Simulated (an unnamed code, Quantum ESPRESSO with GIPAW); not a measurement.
# Shieldings and field gradients in YHO2

What would the 1H NMR spectrum of YHO2 look like, and which site gives which line?

Method: DFT, PBEsol, plane-wave PAW (pslibrary 1.0.0 recipes), scalar-relativistic, GIPAW; a patched development version of the program, in Quantum ESPRESSO with GIPAW 8.0dev (patched build).

**1. Set-up**

The structure is monoclinic, space group P2_1/m (No. 11). The conventional cell has a = 4.301 Å, b = 3.633 Å, c = 5.961 Å, α = 90.00°, β = 109.01°, γ = 90.00°. Nearest to Y lie 7 O at 2.26 to 2.44 Å and 2 H at 2.88 Å. Nearest to O lie 3 H at 0.98 to 2.44 Å and 3 Y at 2.36 to 2.44 Å. Nearest to O lie 4 Y at 2.26 to 2.31 Å. H has 5 O at 0.98 to 2.79 Å and 2 H at 2.07 Å and 2 Y at 2.88 Å nearest. Farther neighbours and most contacts between anions are not listed.

The cell is a computed entry of the Materials Project; it need not be the form that is stable at ambient conditions.

This structure had its atoms relaxed beforehand (DFT, PBEsol, plane-wave PAW (pslibrary 1.0.0 recipes), Quantum ESPRESSO with GIPAW), starting from the database entry, since shieldings follow bond lengths closely.

**2. The SCF step**

GIPAW is a response on top of the ground state, so the wavefunctions come first. Their errors pass straight into the induced current, hence the tight threshold. No empty states are asked for: the response is solved without them. The mesh has a spacing of 0.38 Å⁻¹ at most. The PAW files were made with ld1.x from the pslibrary 1.0.0 recipes, with GIPAW reconstruction switched on.

run_scf.py reads:

```python
from ase import Atoms
from ase.calculators.espresso import Espresso, EspressoProfile

atoms = Atoms(
    ['Y', 'Y', 'O', 'O', 'O', 'O', 'H', 'H'],
    cell=[
        [4.30114907, 0.00000000, 0.00000000],
        [0.00000000, 3.63345779, 0.00000000],
        [-1.94216841, 0.00000000, 5.63615149],
    ],
    scaled_positions=[
        [0.66741344, 0.25000000, 0.31139704],
        [0.33258656, 0.75000000, 0.68860296],
        [0.74910106, 0.75000000, 0.06197186],
        [0.25089894, 0.25000000, 0.93802814],
        [0.76573120, 0.75000000, 0.55011514],
        [0.23426880, 0.25000000, 0.44988486],
        [0.98286957, 0.75000000, 0.07906089],
        [0.01713043, 0.25000000, 0.92093911],
    ],
    pbc=True,
)
atoms.calc = Espresso(
    profile=EspressoProfile(command='mpirun -np 4 pw.x -nk 4', pseudo_dir='./'),
    pseudopotentials={
        'Y': 'Y.pbesol-spn-kjpaw_psl.1.0.0-gipaw.UPF',
        'O': 'O.pbesol-n-kjpaw_psl.1.0.0-gipaw.UPF',
        'H': 'H.pbesol-kjpaw_psl.1.0.0-gipaw.UPF',
    },
    input_data={
        'control': {'calculation': 'scf', 'prefix': 'x', 'outdir': './tmp/'},
        'system': {'ecutwfc': 55, 'ecutrho': 330, 'nbnd': 24},
        'electrons': {'conv_thr': 1.0e-10, 'mixing_beta': 0.7, 'electron_maxstep': 100},
    },
    kpts=(5, 5, 3),
    koffset=(1, 1, 1),
)
print('energy', atoms.get_potential_energy(), 'eV')
```

ASE writes espresso.pwi from it and starts pw.x, whose log goes to espresso.pwo.

espresso.pwi reads:

```
&CONTROL
   calculation      = 'scf'
   outdir           = './tmp/'
   prefix           = 'x'
   pseudo_dir       = './'
/
&SYSTEM
   nbnd             = 24
   ecutwfc          = 55
   ecutrho          = 330
   ntyp             = 3
   nat              = 8
   ibrav            = 0
/
&ELECTRONS
   electron_maxstep = 100
   conv_thr         = 1e-10
   mixing_beta      = 0.7
/
&IONS
/
&CELL
/
&FCP
/
&RISM
/
ATOMIC_SPECIES
Y 88.90584 Y.pbesol-spn-kjpaw_psl.1.0.0-gipaw.UPF
O 15.999 O.pbesol-n-kjpaw_psl.1.0.0-gipaw.UPF
H 1.008 H.pbesol-kjpaw_psl.1.0.0-gipaw.UPF

K_POINTS automatic
5 5 3  1 1 1

CELL_PARAMETERS angstrom
4.30114907000000 0.00000000000000 0.00000000000000
0.00000000000000 3.63345779000000 0.00000000000000
-1.94216841000000 0.00000000000000 5.63615149000000

ATOMIC_POSITIONS angstrom
Y 2.2658592027 0.9083644475 1.7550808910  
Y 0.0931214573 2.7250933425 3.8810705990  
O 3.1016355388 2.7250933425 0.3492827911  
O -0.7426548788 0.9083644475 5.2868686989  
O 2.2251077920 2.7250933425 3.1005322660  
O 0.1338728680 0.9083644475 2.5356192240  
H 4.0739189739 2.7250933425 0.4455991530  
H -1.7149383139 0.9083644475 5.1905523370
```

On the command line:

```
$ python run_scf.py
```

The program printed:

```text
Warning: card &CELL ignored
Warning: card &FCP ignored
Warning: card &RISM ignored

     using ibrav=0 with symmetry is DISCOURAGED, use correct ibrav instead

     bravais-lattice index     =            0
     lattice parameter (alat)  =       8.1280  a.u.
     unit-cell volume          =     594.4069 (a.u.)^3
     number of atoms/cell      =            8
     number of atomic types    =            3
     number of electrons       =        48.00
     number of Kohn-Sham states=           24
     kinetic-energy cutoff     =      55.0000  Ry
     charge density cutoff     =     330.0000  Ry
     scf convergence threshold =      1.0E-10
     mixing beta               =       0.7000
     number of iterations used =            8  plain     mixing
     Exchange-correlation= SLA-PW-PSX-PSC
                           (   1   4  10   8   0   0   0)
[...]
Y                11.00    88.90584     Y ( 1.00)
     O                 6.00    15.99900     O ( 1.00)
     H                 1.00     1.00800     H ( 1.00)

      4 Sym. Ops., with inversion, found ( 2 have fractional translation)
[...]
number of k points=    24
[...]
Dense  grid:    60113 G-vectors     FFT dimensions: (  48,  40,  72)

     Smooth grid:    32763 G-vectors     FFT dimensions: (  40,  36,  54)

     Check: negative core charge=   -0.000004

     Initial potential from superposition of free atoms

     starting charge      47.9924, renormalised to      48.0000
     Starting wfcs are   44 randomized atomic wfcs

     Self-consistent Calculation

     iteration #  1     ecut=    55.00 Ry     beta= 0.70
     Davidson diagonalization with overlap
     ethr =  1.00E-02,  avg # of iterations =  2.0

     total energy              =    -724.07507878 Ry
     estimated scf accuracy    <       2.02680333 Ry

     iteration #  2     ecut=    55.00 Ry     beta= 0.70
     Davidson diagonalization with overlap
     ethr =  4.22E-03,  avg # of iterations =  6.2

     total energy              =    -724.76861506 Ry
     estimated scf accuracy    <       2.52722693 Ry

     iteration #  3     ecut=    55.00 Ry     beta= 0.70
     Davidson diagonalization with overlap
     ethr =  4.22E-03,  avg # of iterations =  2.0

     total energy              =    -724.64923798 Ry
     estimated scf accuracy    <       0.51090481 Ry

[...]
total energy              =    -725.17093528 Ry
[...]
iteration # 36     ecut=    55.00 Ry     beta= 0.70
     Davidson diagonalization with overlap
     ethr =  9.66E-13,  avg # of iterations =  1.7

     total energy              =    -725.17093528 Ry
     estimated scf accuracy    <          4.4E-10 Ry

     iteration # 37     ecut=    55.00 Ry     beta= 0.70
     Davidson diagonalization with overlap
     ethr =  9.21E-13,  avg # of iterations =  2.2

     End of self-consistent calculation
     [one-electron energies left out]

!    total energy              =    -725.17093528 Ry
     total all-electron energy =    -14136.978959 Ry
     estimated scf accuracy    <          9.6E-11 Ry

     The total energy is the sum of the following terms:
     one-electron contribution =     -68.01141356 Ry
     hartree contribution      =      62.13988104 Ry
     xc contribution           =     -66.81142240 Ry
     ewald contribution        =    -221.59492251 Ry
     one-center paw contrib.   =    -430.89305785 Ry

     convergence has been achieved in  37 iterations
[...]
JOB DONE.
```

It took 57 s on 4 MPI ranks of Arm Neoverse V2, shared host; peak memory 0.65 GiB; 3.8 min of CPU time.

It converged in 37 cycles to an estimated accuracy of 1e-10 Ry, on 24 irreducible k-points.

**3. Magnetic response**

A uniform field breaks periodicity, so gipaw.x applies it as a wave of small q and takes the limit. It solves for the first-order states, builds the induced current and gets the field at each nucleus by Biot–Savart; the PAW spheres add what the smooth waves miss near the nuclei. pawproj makes the reconstruction use the PAW data sets' own projectors.

nmr.in reads:

```
&inputgipaw
  job = 'nmr'
  prefix = 'x'
  tmp_dir = './tmp/'
  restart_mode = 'from_scratch'
  verbosity = 'low'
  q_gipaw = 0.01
  spline_ps = .true.
  conv_threshold = 1.0d-11
  use_nmr_macroscopic_shape = .false.
  pawproj(1) = .true.
  pawproj(2) = .true.
  pawproj(3) = .true.
/
```

On the command line:

```
$ mpirun -np 4 gipaw.x -in nmr.in > nmr.out
```

The program printed:

```text
[banner, memory and clock lines left out]
[a note of our patched build left out]

     Parallelizing q-star over 1 images

     IMPORTANT: XC functional enforced from input :
     Exchange-correlation= PBESOL
                           (   1   4  10   8   0   0   0)
     Any further DFT definition will be discarded
     Please, verify this is what you really want

     Check: negative core charge=   -0.000004
[...]
projs nearly linearly dependent: l=0  n1,n2= 1, 2  s=  0.99281050
[...]
projs nearly linearly dependent: l=0  n1,n2= 1, 2  s=  0.99970544
[...]
alpha_pv=     78.8724 eV

     spline_ps is .false., expect some extrapolation errors

     q-space interpolation up to    66.00 Rydberg

     GIPAW job: nmr
     NMR macroscopic correction: no
[...]
Computing the magnetic susceptibility     isolve=0    ethr=  0.1000E-10
     Starting from scratch
     k-point #    1 of    24      pool #  1    cpu time:       0.9
[...]
End of magnetic susceptibility calculation

     f-sum rule (1st term):
           -49.5189          0.0000         -0.0087
             0.0000        -49.4652          0.0000
            -0.0089          0.0000        -49.4641

     f-sum rule (2nd term):
            -0.6962          0.0000          0.0067
             0.0000         -0.7471          0.0000
             0.0068          0.0000         -0.7467

     f-sum rule (should be   -50.2143):
           -50.2151          0.0000         -0.0020
             0.0000        -50.2123          0.0000
            -0.0020          0.0000        -50.2108

[... susceptibilities left out ...]
     Contributions to the NMR chemical shifts: -------------------------------

     Macroscopic shape contribution in ppm:                    0.00
             0.0000          0.0000          0.0000
             0.0000          0.0000          0.0000
             0.0000          0.0000          0.0000

     Core contribution in ppm:

     Atom  1  Y   pos: (  0.526803  0.211191  0.408049)  core sigma:        3553.05
     Atom  2  Y   pos: (  0.021650  0.633573  0.902333)  core sigma:        3553.05
     Atom  3  O   pos: (  0.721118  0.633573  0.081207)  core sigma:         270.50
     Atom  4  O   pos: ( -0.172664  0.211191  1.229176)  core sigma:         270.50
     Atom  5  O   pos: (  0.517329  0.633573  0.720861)  core sigma:         270.50
     Atom  6  O   pos: (  0.031125  0.211191  0.589521)  core sigma:         270.50
     Atom  7  H   pos: (  0.947170  0.633573  0.103600)  core sigma:           0.00
     Atom  8  H   pos: ( -0.398716  0.211191  1.206783)  core sigma:           0.00

     Bare contribution in ppm:

     Atom  1  Y   pos: (  0.526803  0.211191  0.408049)  bare sigma:          56.24
[...]
Atom  2  Y   pos: (  0.021650  0.633573  0.902333)  bare sigma:          56.24
[...]
Atom  3  O   pos: (  0.721118  0.633573  0.081207)  bare sigma:          31.65
[...]
Atom  4  O   pos: ( -0.172664  0.211191  1.229176)  bare sigma:          31.65
[...]
Atom  5  O   pos: (  0.517329  0.633573  0.720861)  bare sigma:         -57.38
[...]
Atom  6  O   pos: (  0.031125  0.211191  0.589521)  bare sigma:         -57.38
[...]
Atom  7  H   pos: (  0.947170  0.633573  0.103600)  bare sigma:          19.42
[...]
Atom  8  H   pos: ( -0.398716  0.211191  1.206783)  bare sigma:          19.42
[...]
Diamagnetic contribution in ppm:

     Atom  1  Y   pos: (  0.526803  0.211191  0.408049)  dia sigma:         -28.22
[...]
Atom  2  Y   pos: (  0.021650  0.633573  0.902333)  dia sigma:         -28.22
[...]
Atom  3  O   pos: (  0.721118  0.633573  0.081207)  dia sigma:          17.80
[...]
Atom  4  O   pos: ( -0.172664  0.211191  1.229176)  dia sigma:          17.80
[...]
Atom  5  O   pos: (  0.517329  0.633573  0.720861)  dia sigma:          17.49
[...]
Atom  6  O   pos: (  0.031125  0.211191  0.589521)  dia sigma:          17.49
[...]
Atom  7  H   pos: (  0.947170  0.633573  0.103600)  dia sigma:           1.02
[...]
Atom  8  H   pos: ( -0.398716  0.211191  1.206783)  dia sigma:           1.02
[...]
Paramagnetic contribution in ppm:

     Atom  1  Y   pos: (  0.526803  0.211191  0.408049)  para sigma:       -2141.53
[...]
Atom  2  Y   pos: (  0.021650  0.633573  0.902333)  para sigma:       -2141.53
[...]
Atom  3  O   pos: (  0.721118  0.633573  0.081207)  para sigma:           8.43
[...]
Atom  4  O   pos: ( -0.172664  0.211191  1.229176)  para sigma:           8.43
[...]
Atom  5  O   pos: (  0.517329  0.633573  0.720861)  para sigma:        -192.81
[...]
Atom  6  O   pos: (  0.031125  0.211191  0.589521)  para sigma:        -192.81
[...]
Atom  7  H   pos: (  0.947170  0.633573  0.103600)  para sigma:           0.00
[...]
Atom  8  H   pos: ( -0.398716  0.211191  1.206783)  para sigma:           0.00
[...]
Paramagnetic US occ-occ contribution in ppm:

     Atom  1  Y   pos: (  0.526803  0.211191  0.408049)  para_oo sigma:          -7.25
[...]
Atom  2  Y   pos: (  0.021650  0.633573  0.902333)  para_oo sigma:          -7.25
[...]
Atom  3  O   pos: (  0.721118  0.633573  0.081207)  para_oo sigma:           0.06
[...]
Atom  4  O   pos: ( -0.172664  0.211191  1.229176)  para_oo sigma:           0.06
[...]
Atom  5  O   pos: (  0.517329  0.633573  0.720861)  para_oo sigma:           0.65
[...]
Atom  6  O   pos: (  0.031125  0.211191  0.589521)  para_oo sigma:           0.65
[...]
Atom  7  H   pos: (  0.947170  0.633573  0.103600)  para_oo sigma:           0.00
[...]
Atom  8  H   pos: ( -0.398716  0.211191  1.206783)  para_oo sigma:           0.00
[...]
Paramagnetic US L_R Q_R contribution in ppm:

     Atom  1  Y   pos: (  0.526803  0.211191  0.408049)  para_lq sigma:         932.35
[...]
Atom  2  Y   pos: (  0.021650  0.633573  0.902333)  para_lq sigma:         932.35
[...]
Atom  3  O   pos: (  0.721118  0.633573  0.081207)  para_lq sigma:        -209.25
[...]
Atom  4  O   pos: ( -0.172664  0.211191  1.229176)  para_lq sigma:        -209.25
[...]
Atom  5  O   pos: (  0.517329  0.633573  0.720861)  para_lq sigma:        -215.10
[...]
Atom  6  O   pos: (  0.031125  0.211191  0.589521)  para_lq sigma:        -215.10
[...]
Atom  7  H   pos: (  0.947170  0.633573  0.103600)  para_lq sigma:           0.00
[...]
Atom  8  H   pos: ( -0.398716  0.211191  1.206783)  para_lq sigma:           0.00
[...]
Total NMR chemical shifts in ppm: ---------------------------------------
     (adopting the Simpson convention for anisotropy and asymmetry)-----------

     Atom  1  Y   pos: (  0.526803  0.211191  0.408049)  Total sigma:        2364.65
          2295.0712          0.0000         36.6097
             0.0000       2378.1050         -0.0000
            42.6514         -0.0000       2420.7764

     Y       1    anisotropy:   -121.55    eta:    0.6679
[...]
Atom  2  Y   pos: (  0.021650  0.633573  0.902333)  Total sigma:        2364.65
[... its tensor is left out ...]
     Atom  3  O   pos: (  0.721118  0.633573  0.081207)  Total sigma:         119.19
            71.5816          0.0000        -19.7784
            -0.0000        156.5935          0.0000
           -21.2357          0.0000        129.3958

     O       3    anisotropy:    -81.22    eta:    0.3816
[...]
Atom  4  O   pos: ( -0.172664  0.211191  1.229176)  Total sigma:         119.19
[... its tensor is left out ...]
     Atom  5  O   pos: (  0.517329  0.633573  0.720861)  Total sigma:        -176.66
          -183.1836         -0.0000         34.7668
             0.0000       -167.4722         -0.0000
            29.2830         -0.0000       -179.3144

     O       5    anisotropy:    -55.01    eta:    0.4991
[...]
Atom  6  O   pos: (  0.031125  0.211191  0.589521)  Total sigma:        -176.66
[... its tensor is left out ...]
     Atom  7  H   pos: (  0.947170  0.633573  0.103600)  Total sigma:          20.44
            27.8158          0.0000          0.6454
             0.0000         18.0167         -0.0000
            -0.5453          0.0000         15.4859

     H       7    anisotropy:     11.06    eta:    0.3431
[...]
Atom  8  H   pos: ( -0.398716  0.211191  1.206783)  Total sigma:          20.44
[... its tensor is left out ...]
```

Run time: 5.8 min. Hardware: 4 MPI ranks; peak memory 0.38 GiB; 23 min of CPU time.

The f-sum rule is met to 0.0035 of 50.2 (0.007 %). Converged shieldings require that this miss be small, but a small miss does not prove them.

From the symmetric part of each tensor, with principal values σ11 ≤ σ22 ≤ σ33: σ_iso is their mean, the span is σ33 − σ11 and the skew 3(σ_iso − σ22)/span. (gipaw.x prints an anisotropy in another convention.)

```
site  atom no.  atoms in cell  σ_iso (ppm)  span (ppm)   skew
   Y         1              2       2364.7       148.6  -0.27
O(1)         3              2        119.2        91.5  -0.55
O(2)         5              2       -176.7        64.2  -0.43
   H         7              2        20.44       12.33   0.59
```

The macroscopic shape term is switched off. For a spherical sample the valence susceptibility of this run would add about 7 ppm to every site, a rough estimate, since the susceptibility converges slowly and lacks part of the PAW terms. Differences within the crystal don't depend on it, but shieldings of different compounds can't be compared to better than a few ppm without it.

In this run the largest span among the lighter atoms is that of O(1) (site symmetry m), with principal values 65.0, 135.9 and 156.6 ppm. On H the most shielded direction lies 5° off its short bond to O.

[end of part 1 of 2]

[Banner, clock, file and message-heading lines were taken out of the pw.x and gipaw.x logs.]

[Logs are printed without paths, hosts, clocks, repeated set-up lines and the standing remarks that a program may print on its own settings, such as how far it seeks lower states.]

[Hosts, paths, dates, database ids (printed as entryN), source tags and the programs' standing remarks are cut or masked in the printed files.]

[Where no reference line passes its bar on scatter, no shift is given, so a measured shift of this compound may stand uncompared.]
